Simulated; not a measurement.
# Re (P6_3/mmc, 2 atoms in the cell): modes against uniaxial strain along c

Wanted: the shifts of the zone-centre modes of Re (P6_3/mmc, 2 atoms in the cell) with strain.

Main program and level: unnamed code; DFT PBEsol, scalar-relativistic, plane waves, PAW; PAW set soft_1.

This is a report of a sequence of runs, with most program output left out.

### 1. Starting point

The structure is hexagonal, space group P6_3/mmc (No. 194). The conventional cell has a = 2.761 Å, b = 2.761 Å, c = 4.458 Å, α = 90.00°, β = 90.00°, γ = 120.00°. Re has 12 Re at 2.74 to 2.76 Å nearest.

Coordinates:

```cif
data_structure
_symmetry_space_group_name_H-M 'P6_3/mmc'
_symmetry_Int_Tables_number 194
_cell_length_a 2.7608
_cell_length_b 2.7608
_cell_length_c 4.4582
_cell_angle_alpha 90.000
_cell_angle_beta 90.000
_cell_angle_gamma 120.000
_cell_volume 29.43
loop_
_atom_site_label
_atom_site_type_symbol
_atom_site_symmetry_multiplicity
_atom_site_Wyckoff_symbol
_atom_site_fract_x
_atom_site_fract_y
_atom_site_fract_z
_atom_site_occupancy
Re1 Re 2 c 0.33333 0.66667 0.25000 1
```

### 2. Relaxation

The cell and atoms are relaxed, since residual forces and stress would shift the frequencies.

File input.yaml:

```yaml
crystal:
  lattice:
    - [2.7608, 0.0, 0.0]
    - [-1.3804, 2.3909229348, 0.0]
    - [0.0, 0.0, 4.4582]
  atoms:
    - { symbol: Re, position: [0.33333333, 0.66666667, 0.25] }
    - { symbol: Re, position: [0.66666667, 0.33333333, 0.75] }
kpoints:
  mp_grid: { grid: [18, 18, 10] }
hamiltonian:
  xc: pbesol
  pseudopotentials: { kind: paw, paw: { folder: soft_1 }, xc_functional: pbe }
scf:
  occupations: { method: gaussian, width: 0.1 }
output:
  forces: true
  stress: true
  eigenvalues: true
relax:
  adjacent_minimum: "off"
  f_tol: 0.005
  max_steps: 80
  cell: { stress_tol: 0.05 }
```

On the command line:

```
dft run input.yaml --threads 4 --pin off --max-ram 10240MiB --backend cpu --events-out ev --progress --plain --runs-dir out
```

Run time: 19 s. Hardware: 4 threads of Intel Xeon at 2.50GHz (Skylake/Cascade Lake), shared host; peak memory 0.44 GiB.

Step by step:

```tsv
step	energy less that of the first step (eV)	largest force component (eV/Å)	pressure (GPa)	volume (Å³)
1	0.0000	0.0000	-4.14	29.43
2	0.0226	0.0000	11.38	28.32
3	-0.0043	0.0000	-0.19	29.13
4	-0.0043	0.0000	0.00	29.11
5*	-0.0041	0.0000	0.00	29.11
```

Relaxation steps marked * repeat the geometry before them on a plane-wave basis chosen anew for their cell, so energy and pressure can jump there. Relaxation step 2 was tried and not accepted.

Forces are held to the 24 operations that the run works with; a distortion that breaks them can't arise in this run.

```tsv
conventional cell, symmetrised	before	after	change
a (Å)	2.761	2.750	-0.4 %
b (Å)	2.761	2.750	-0.4 %
c (Å)	4.458	4.443	-0.3 %
volume (Å³/atom)	14.71	14.56	-1.1 %
```

The relaxed structure:

```xyz
2
Lattice="2.7505 0.0000 0.0000 -1.3752 2.3820 0.0000 0.0000 0.0000 4.4433" Properties=species:S:1:pos:R:3 pbc="T T T"
Re    0.0000    1.5880    1.1108
Re    1.3752    0.7940    3.3325
```

Numbers from this step:

```
pressure          : 0.004103 GPa
volume per atom   : 14.56 Å³
gap on the k-mesh : 0 eV
```

In this step the volume went from 14.71 to 14.56 Å³/atom.

### 3. Tight relaxation

Phonons need small forces and stress, so the relaxation is finished with tight tolerances on 18×18×12 k points.

File input.yaml:

```yaml
crystal:
  lattice:
    - [2.7504670545, 0.0, 0.0]
    - [-1.3752335272, 2.3819743415, 0.0]
    - [0.0, 0.0, 4.4433240936]
  atoms:
    - { symbol: Re, position: [0.3333333333, 0.6666666667, 0.25] }
    - { symbol: Re, position: [0.6666666667, 0.3333333333, 0.75] }
kpoints:
  mp_grid: { grid: [18, 18, 12] }
hamiltonian:
  xc: pbesol
  pseudopotentials: { kind: paw, paw: { folder: soft_1 }, xc_functional: pbe }
scf:
  occupations: { method: methfessel_paxton, width: 0.2 }
output:
  forces: true
  stress: true
  eigenvalues: true
  write_density: true
  write_potential: true
  elf: true
  volumetric_format: npy
relax:
  adjacent_minimum: "off"
  f_tol: 0.001
  max_steps: 60
  cell: { stress_tol: 0.01 }
```

The job ended after 16 s (4 threads; peak memory 0.46 GiB).

Little changed from the start: no atom moved by 0.005 Å and no cell edge by 0.1 %.

Numbers from this step:

```yaml
pressure: -0.004579 GPa
volume_per_atom: 14.55 Å³
```

Electrostatic potential energy in the ac plane at fractional y = 0.333, with atoms of Re within 0.2 Å of it. With pseudopotentials it is smooth inside the atoms' cores, unlike the true potential.

Ten even steps from '0' (-51 eV) to '9' (24 eV):
```
99999998777789
99999976444568
89999853211246
79998741000025
79998631000014
78998630000014
79998631000024
89999752100135
89999864322357
99999987655678
99999999888899
99999999999999
99999999999999
88888999999999
87667899999999
76556789999998
75556789999998
75556789999998
76666889999998
87778899999999
98889999999999
99999999999999
99999999999999
```
Columns run along a (2.8 Å; values clipped at the 3rd and 97th percentile), rows up along c (4.4 Å). Atoms in or near the plane, at fractional coordinates: Re at (0.67, 0.75).

Valence density in the ac plane at fractional y = 0.333, with atoms of Re within 0.2 Å of it. It is the smooth field of the valence electrons, not physical close to the nuclei.

Ten even steps from '_' (0.3 e/Å³) to '@' (7.0 e/Å³):
```
__________________..________
______________..::--::::..__
____________..--++****==::..
__________..::++%%@@@@##==::
..________..==##@@@@@@@@**--
..________..==##@@@@@@@@**--
__________..--**@@@@@@%%++::
____________::==##%%%%**--..
____________..::--====--..__
________________........____
____________________________
____________________________
____________________________
____________________________
____....____________________
__........__________________
....::::..__________________
....::::..__________________
__........__________________
____________________________
____________________________
____________________________
____________________________
```
Columns run along a (2.8 Å), rows up along c (4.4 Å). Atoms in or near the plane, at fractional coordinates: Re at (0.67, 0.75).

ELF in the ac plane at fractional y = 0.333, with atoms of Re within 0.2 Å of it. It is the smooth field of the valence electrons, not physical close to the nuclei.

Values, 22 rows by 14 columns, each cell a mean:
```
0.32 0.37 0.38 0.38 0.36 0.31 0.26 0.26 0.30 0.33 0.32 0.28 0.26 0.27
0.26 0.33 0.39 0.38 0.31 0.25 0.29 0.41 0.53 0.58 0.57 0.49 0.37 0.26
0.25 0.30 0.38 0.36 0.27 0.27 0.43 0.62 0.70 0.71 0.71 0.68 0.56 0.37
0.29 0.28 0.37 0.34 0.26 0.34 0.57 0.71 0.70 0.65 0.66 0.71 0.68 0.49
0.33 0.28 0.37 0.34 0.27 0.40 0.64 0.72 0.63 0.48 0.51 0.67 0.71 0.57
0.33 0.28 0.37 0.34 0.27 0.40 0.64 0.72 0.62 0.47 0.50 0.67 0.71 0.56
0.29 0.28 0.37 0.34 0.26 0.34 0.57 0.70 0.69 0.63 0.65 0.71 0.68 0.50
0.26 0.30 0.38 0.36 0.27 0.28 0.44 0.61 0.69 0.70 0.70 0.67 0.56 0.37
0.26 0.33 0.39 0.38 0.31 0.26 0.30 0.43 0.53 0.58 0.57 0.50 0.38 0.27
0.32 0.36 0.38 0.37 0.35 0.31 0.27 0.29 0.33 0.35 0.35 0.31 0.28 0.28
0.36 0.34 0.32 0.32 0.34 0.36 0.34 0.31 0.29 0.28 0.28 0.29 0.32 0.35
0.32 0.27 0.24 0.25 0.29 0.34 0.38 0.39 0.38 0.37 0.37 0.38 0.40 0.38
0.27 0.23 0.23 0.23 0.25 0.29 0.35 0.41 0.44 0.44 0.44 0.43 0.39 0.33
0.26 0.28 0.30 0.30 0.28 0.27 0.30 0.36 0.41 0.44 0.44 0.40 0.34 0.27
0.29 0.36 0.40 0.40 0.35 0.29 0.27 0.31 0.36 0.40 0.40 0.35 0.29 0.25
0.33 0.42 0.48 0.47 0.41 0.32 0.26 0.28 0.33 0.37 0.36 0.32 0.26 0.26
0.33 0.43 0.48 0.47 0.41 0.32 0.26 0.28 0.33 0.36 0.36 0.32 0.26 0.26
0.29 0.37 0.41 0.41 0.36 0.29 0.27 0.30 0.36 0.40 0.39 0.35 0.28 0.25
0.25 0.28 0.30 0.30 0.28 0.27 0.29 0.35 0.41 0.44 0.44 0.40 0.33 0.27
0.26 0.23 0.22 0.23 0.24 0.28 0.35 0.41 0.44 0.45 0.45 0.44 0.40 0.32
0.32 0.26 0.24 0.24 0.28 0.34 0.39 0.41 0.39 0.38 0.38 0.40 0.41 0.38
0.37 0.34 0.32 0.32 0.35 0.37 0.35 0.31 0.28 0.26 0.26 0.28 0.32 0.36
```
Columns run along a (2.8 Å), rows up along c (4.4 Å). Atoms in or near the plane, at fractional coordinates: Re at (0.67, 0.75).

The forces vanish by symmetry and the pressure is -0.005 GPa, within the tolerances set. The cell now holds 14.55 Å³/atom.

### 4. Zone-centre response at rest

The force constants come from the linear response of the density to a displacement.

The modes at rest are the reference of the series.

input.yaml, the sections that differ from step 3:

```yaml
crystal:
  lattice:
    - [2.7507534329, 0.0, 0.0]
    - [-1.3753767164, 2.3822223524, 0.0]
    - [0.0, 0.0, 4.4413559212]
  atoms:
    - { symbol: Re, position: [0.3333333333, 0.6666666667, 0.25] }
    - { symbol: Re, position: [0.6666666667, 0.3333333333, 0.75] }
output:
  eigenvalues: true
phonons:
  method: dfpt
# kpoints, hamiltonian, scf: as in step 3
# relax: removed
```

Elapsed: 47 s, on 4 threads; peak memory 1.2 GiB.

This step gave:

```yaml
sum_rule_residual_before_enforcement: 1.01e-4 eV/Å²
point_group: 6/mmm
highest_optical_mode_at_the_zone_centre_no_lo_to_term: 117.1 cm⁻¹
lowest_optical_zone_centre_mode: 93.16 cm⁻¹
```

Patterns of degenerate modes are one choice out of their space. Modes at Γ:

```tsv
mode	frequency (cm⁻¹)	symmetry
1	0.0	acoustic
2	0.0	acoustic
3	0.0	acoustic
4	93.2	B1g
5	117.1	E2g
6	117.1	E2g
```

Displacements in mode 4 (93.2 cm⁻¹), the largest set to 1:
```
Re1  0.00  0.00 -1.00
Re2  0.00  0.00  1.00
```

Displacements in mode 5 (117.1 cm⁻¹), the largest set to 1:
```
Re1  0.00  1.00  0.00
Re2  0.00 -1.00  0.00
```

Before it was imposed, the acoustic sum rule was missed by 1.0e-4 eV/Å². Small misses are needed for a sound result but don't prove that mesh and cutoff are converged. The lowest optical mode is real, 93.2 cm⁻¹.

### 5. A member of the series: uniaxial strain of +4 % along c

The cell takes a uniaxial strain of +4 % along c. The strained length and the angles are held, while the rest of the cell and the atoms relax.

input.yaml, the sections that differ from step 4:

```yaml
crystal:
  lattice:
    - [2.7328479457, 0.0, 0.0]
    - [-1.3664239728, 2.3667157456, 0.0]
    - [0.0, 0.0, 4.619010158]
  atoms:
    - { symbol: Re, position: [0.3333333332, 0.6666666668, 0.25] }
    - { symbol: Re, position: [0.6666666668, 0.3333333332, 0.75] }
output:
  forces: true
  stress: true
  eigenvalues: true
relax:
  adjacent_minimum: "off"
  f_tol: 0.001
  max_steps: 60
  cell: { stress_tol: 0.01, fix: [c, angles] }
# kpoints, hamiltonian, scf: as in step 4
# phonons: removed
```

Elapsed: 50 s, on 4 threads; peak memory 0.63 GiB; 2.9 min of CPU time.

Step by step:

```tsv
step	energy less that of the first step (eV)	largest force component (eV/Å)	pressure (GPa)	volume (Å³)
1	0.0000	0.0000	-8.88	29.88
2	0.0025	0.0000	-4.16	29.51
3	-0.0007	0.0000	-7.49	29.76
4	-0.0007	0.0000	-7.46	29.76
5*	-0.0006	0.0000	-7.46	29.76
```

Relaxation steps marked * repeat the geometry before them on a plane-wave basis chosen anew for their cell, so energy and pressure can jump there. Relaxation step 2 was tried and not accepted.

```tsv
conventional cell, symmetrised	before	after	change
a (Å)	2.733	2.728	-0.2 %
b (Å)	2.733	2.728	-0.2 %
c (Å)	4.619	4.619	-0.0 %
volume (Å³/atom)	14.94	14.88	-0.4 %
```

Final coordinates:

```xyz
2
Lattice="2.7276 0.0000 0.0000 -1.3638 2.3622 0.0000 0.0000 0.0000 4.6190" Properties=species:S:1:pos:R:3 pbc="T T T"
Re    0.0000    1.5748    1.1548
Re    1.3638    0.7874    3.4643
```

This step gave:

- pressure: -7.462 GPa
- volume per atom: 14.88 Å³

The forces vanish by symmetry.

The cell shrank by 0.4 % in volume.

### 6. Zone-centre modes of the member: uniaxial strain of +4 % along c

The zone-centre modes follow for uniaxial strain of +4 % along c.

input.yaml, the sections that differ from step 5:

```yaml
crystal:
  lattice:
    - [2.7276431549, 0.0, 0.0]
    - [-1.3638215774, 2.3622082646, 0.0]
    - [0.0, 0.0, 4.619010158]
  atoms:
    - { symbol: Re, position: [0.3333333333, 0.6666666667, 0.25] }
    - { symbol: Re, position: [0.6666666667, 0.3333333333, 0.75] }
output:
  eigenvalues: true
phonons:
  method: dfpt
# kpoints, hamiltonian, scf: as in step 5
# relax: removed
```

Run time: 61 s. Hardware: 4 threads; peak memory 1.2 GiB; 2.9 min of CPU time.

This step gave:

| Item | Value |
| --- | --- |
| sum-rule residual before enforcement | 2.13e-4 eV/Å² |
| highest optical mode at the zone centre (no LO-TO term) | 113.4 cm⁻¹ |
| lowest optical zone-centre mode | 44.57 cm⁻¹ |

Patterns of degenerate modes are one choice out of their space. Modes at Γ:

```tsv
mode	frequency (cm⁻¹)	symmetry
1	0.0	acoustic
2	0.0	acoustic
3	0.0	acoustic
4	44.6	B1g
5	113.4	E2g
6	113.4	E2g
```

Displacements in mode 4 (44.6 cm⁻¹), the largest set to 1:
```
Re1  0.00  0.00  1.00
Re2  0.00  0.00 -1.00
```

Displacements in mode 6 (113.4 cm⁻¹), the largest set to 1:
```
Re1  0.00 -1.00  0.00
Re2  0.00  1.00  0.00
```

The lowest optical mode is real, 44.6 cm⁻¹, and the highest lies at 113.4 cm⁻¹.

Between step 4 and this run (strain 4 %) the value for the highest optical mode at the zone centre (no LO-TO term) moves from 117 cm⁻¹ to 113 cm⁻¹ (-3 %).

### 7. Relaxation of a member: uniaxial strain of -4 % along c

The cell takes a uniaxial strain of -4 % along c. The strained length and the angles are held, while the rest of the cell and the atoms relax.

input.yaml, the sections that differ from step 6:

```yaml
crystal:
  lattice:
    - [2.7744419222, 0.0, 0.0]
    - [-1.3872209611, 2.4027371859, 0.0]
    - [0.0, 0.0, 4.2637016844]
  atoms:
    - { symbol: Re, position: [0.333333334, 0.666666666, 0.25] }
    - { symbol: Re, position: [0.666666666, 0.333333334, 0.75] }
output:
  forces: true
  stress: true
  eigenvalues: true
relax:
  adjacent_minimum: "off"
  f_tol: 0.001
  max_steps: 60
  cell: { stress_tol: 0.01, fix: [c, angles] }
# kpoints, hamiltonian, scf: as in step 6
# phonons: removed
```

Wall time 50 s (4 threads); peak memory 0.62 GiB; 2.9 min of CPU time.

The steps of the relaxation:

```tsv
step	energy less that of the first step (eV)	largest force component (eV/Å)	pressure (GPa)	volume (Å³)
1	0.0000	0.0000	10.86	28.42
2	0.0060	0.0000	2.91	29.00
3	-0.0016	0.0000	8.13	28.61
4	-0.0016	0.0000	8.22	28.61
5*	-0.0017	0.0000	8.22	28.61
```

Relaxation steps marked * repeat the geometry before them on a plane-wave basis chosen anew for their cell, so energy and pressure can jump there. Relaxation step 2 was tried and not accepted.

```tsv
conventional cell, symmetrised	before	after	change
a (Å)	2.774	2.783	+0.3 %
b (Å)	2.774	2.783	+0.3 %
c (Å)	4.264	4.264	+0.0 %
volume (Å³/atom)	14.21	14.30	+0.6 %
```

The relaxed structure:

```xyz
2
Lattice="2.7834 0.0000 0.0000 -1.3917 2.4105 0.0000 0.0000 0.0000 4.2637" Properties=species:S:1:pos:R:3 pbc="T T T"
Re    0.0000    1.6070    1.0659
Re    1.3917    0.8035    3.1978
```

Numbers from this step:

* pressure: 8.221 GPa
* volume per atom: 14.30 Å³

The forces vanish by symmetry.

The cell grew by 0.6 % in volume.

### 8. Zone-centre modes of the member: uniaxial strain of -4 % along c

The zone-centre modes follow for uniaxial strain of -4 % along c.

input.yaml, the sections that differ from step 7:

```yaml
crystal:
  lattice:
    - [2.7834375365, 0.0, 0.0]
    - [-1.3917187682, 2.4105276164, 0.0]
    - [0.0, 0.0, 4.2637016844]
  atoms:
    - { symbol: Re, position: [0.3333333333, 0.6666666667, 0.25] }
    - { symbol: Re, position: [0.6666666667, 0.3333333333, 0.75] }
output:
  eigenvalues: true
phonons:
  method: dfpt
# kpoints, hamiltonian, scf: as in step 7
# relax: removed
```

Elapsed: 53 s, on 4 threads; peak memory 1.2 GiB; 2.9 min of CPU time.

Numbers from this step:

| Quantity | Value |
| --- | --- |
| sum-rule residual before enforcement | 1.18e-4 eV/Å² |
| highest optical mode at the zone centre (no LO-TO term) | 155.7 cm⁻¹ |
| lowest optical zone-centre mode | 129.6 cm⁻¹ |

Patterns of degenerate modes are one choice out of their space. Modes at Γ:

```tsv
mode	frequency (cm⁻¹)	symmetry
1	0.0	acoustic
2	0.0	acoustic
3	0.0	acoustic
4	129.6	E2g
5	129.6	E2g
6	155.7	B1g
```

The lowest optical mode is real, 130 cm⁻¹, and the highest lies at 155.7 cm⁻¹.

For the highest optical mode at the zone centre (no LO-TO term), step 4 gave 117 cm⁻¹; this run, with strain -4 %, gives 156 cm⁻¹ (+33 %).

### 9. All members side by side

The members are set side by side, also those not shown above.

Stress is positive in compression; energies are extrapolated to zero smearing, and E0 is that at rest; the edges not held and the atoms are relaxed in each cell; all runs use 18×18×12 k points and Methfessel-Paxton smearing of 0.2 eV. State of the crystal along the series:

```tsv
strain (%)	stress along the axis (GPa)	free strain along a (%)	free strain along b (%)	E - E0 (meV/atom)
-4	24.67	1.188	1.188	44.7
-3	18.18	0.8612	0.8612	24.9
-2	12.06	0.5493	0.5493	11.06
-1	5.994	0.262	0.262	2.743
0	-0.001533	0	0	0
1	-5.791	-0.2432	-0.2432	2.601
2	-11.62	-0.4559	-0.4559	10.46
3	-17.23	-0.6509	-0.6509	23.53
4	-22.39	-0.8401	-0.8401	41.37
```

Optical modes are counted from below at rest and tracked from member to member by their patterns, and modes that stay within 0.3 cm⁻¹ of each other stand once; labels, where given, are those at rest; the edges not held and the atoms are relaxed in each cell; all runs use 18×18×12 k points and Methfessel-Paxton smearing of 0.2 eV. Optical modes along the series:

```tsv
strain (%)	optical mode 1 B1g (cm⁻¹)	optical mode 2 E2g (cm⁻¹)
-4	155.7	129.6
-3	142.3	124.1
-2	126.2	120.2
-1	109.6	118.5
0	93.16	117.1
1	78.45	116.2
2	64.59	115.5
3	52.69	114.5
4	44.57	113.4
```

Value and slope at zero strain of a cubic (a lower polynomial where under five rows exist) through the rows within 2 % of rest. Slopes at rest:

```tsv
mode	frequency (cm⁻¹)	shift per percent of strain (cm⁻¹)	shift per GPa of compressive stress (cm⁻¹)
optical mode 1 B1g	93.4	-15.61	2.65
optical mode 2 E2g	117.2	-1.15	0.2
```

### 10. What came out

```json
{
  "members": "9",
  "highest optical mode at the zone centre (no LO-TO term), at rest": "117.1 cm⁻¹",
  "Young’s modulus along c": "588 GPa",
  "optical mode 1 B1g, shift per percent": "-15.61 cm⁻¹",
  "optical mode 2 E2g, shift per percent": "-1.15 cm⁻¹"
}
```

What this shows: The stress changes by 5.88 GPa for each percent, a Young’s modulus of 588 GPa along c. For each percent the free edge responds with -0.25 %. Within 2 % of rest optical mode 2 E2g bends away from a straight line, so a single slope holds only near rest. The fastest shift in the table of slopes is -15.6 cm⁻¹ for each percent (optical mode 1 B1g), or 2.6 cm⁻¹ for each GPa of compressive stress. For small strain, the measured shift of a line that Raman or infrared light can see, divided by its slope, estimates the stress, if the state of stress is of this kind. These are harmonic frequencies at zero temperature: anharmonic shifts, linewidths and thermal expansion are left out. Spin-orbit coupling is left out, which can matter for the heavy elements here. With no gap, or one that is small against the smearing, the frequencies hang on the k mesh and the smearing, most of all near Kohn anomalies. The PAW files were made for PBE; the program adapts parts of them to the functional of the run, but their partial waves stay those of PBE, an approximation that was not tested in this session. Only the zone centre was solved, so an instability at another wavevector cannot show here.

[Logs are printed without paths, hosts, clocks, repeated set-up lines and the standing remarks that a program may print on its own settings, such as how far it seeks lower states.]

[Hosts, paths, dates, database ids (printed as entryN), source tags and the programs' standing remarks are cut or masked in the printed files.]
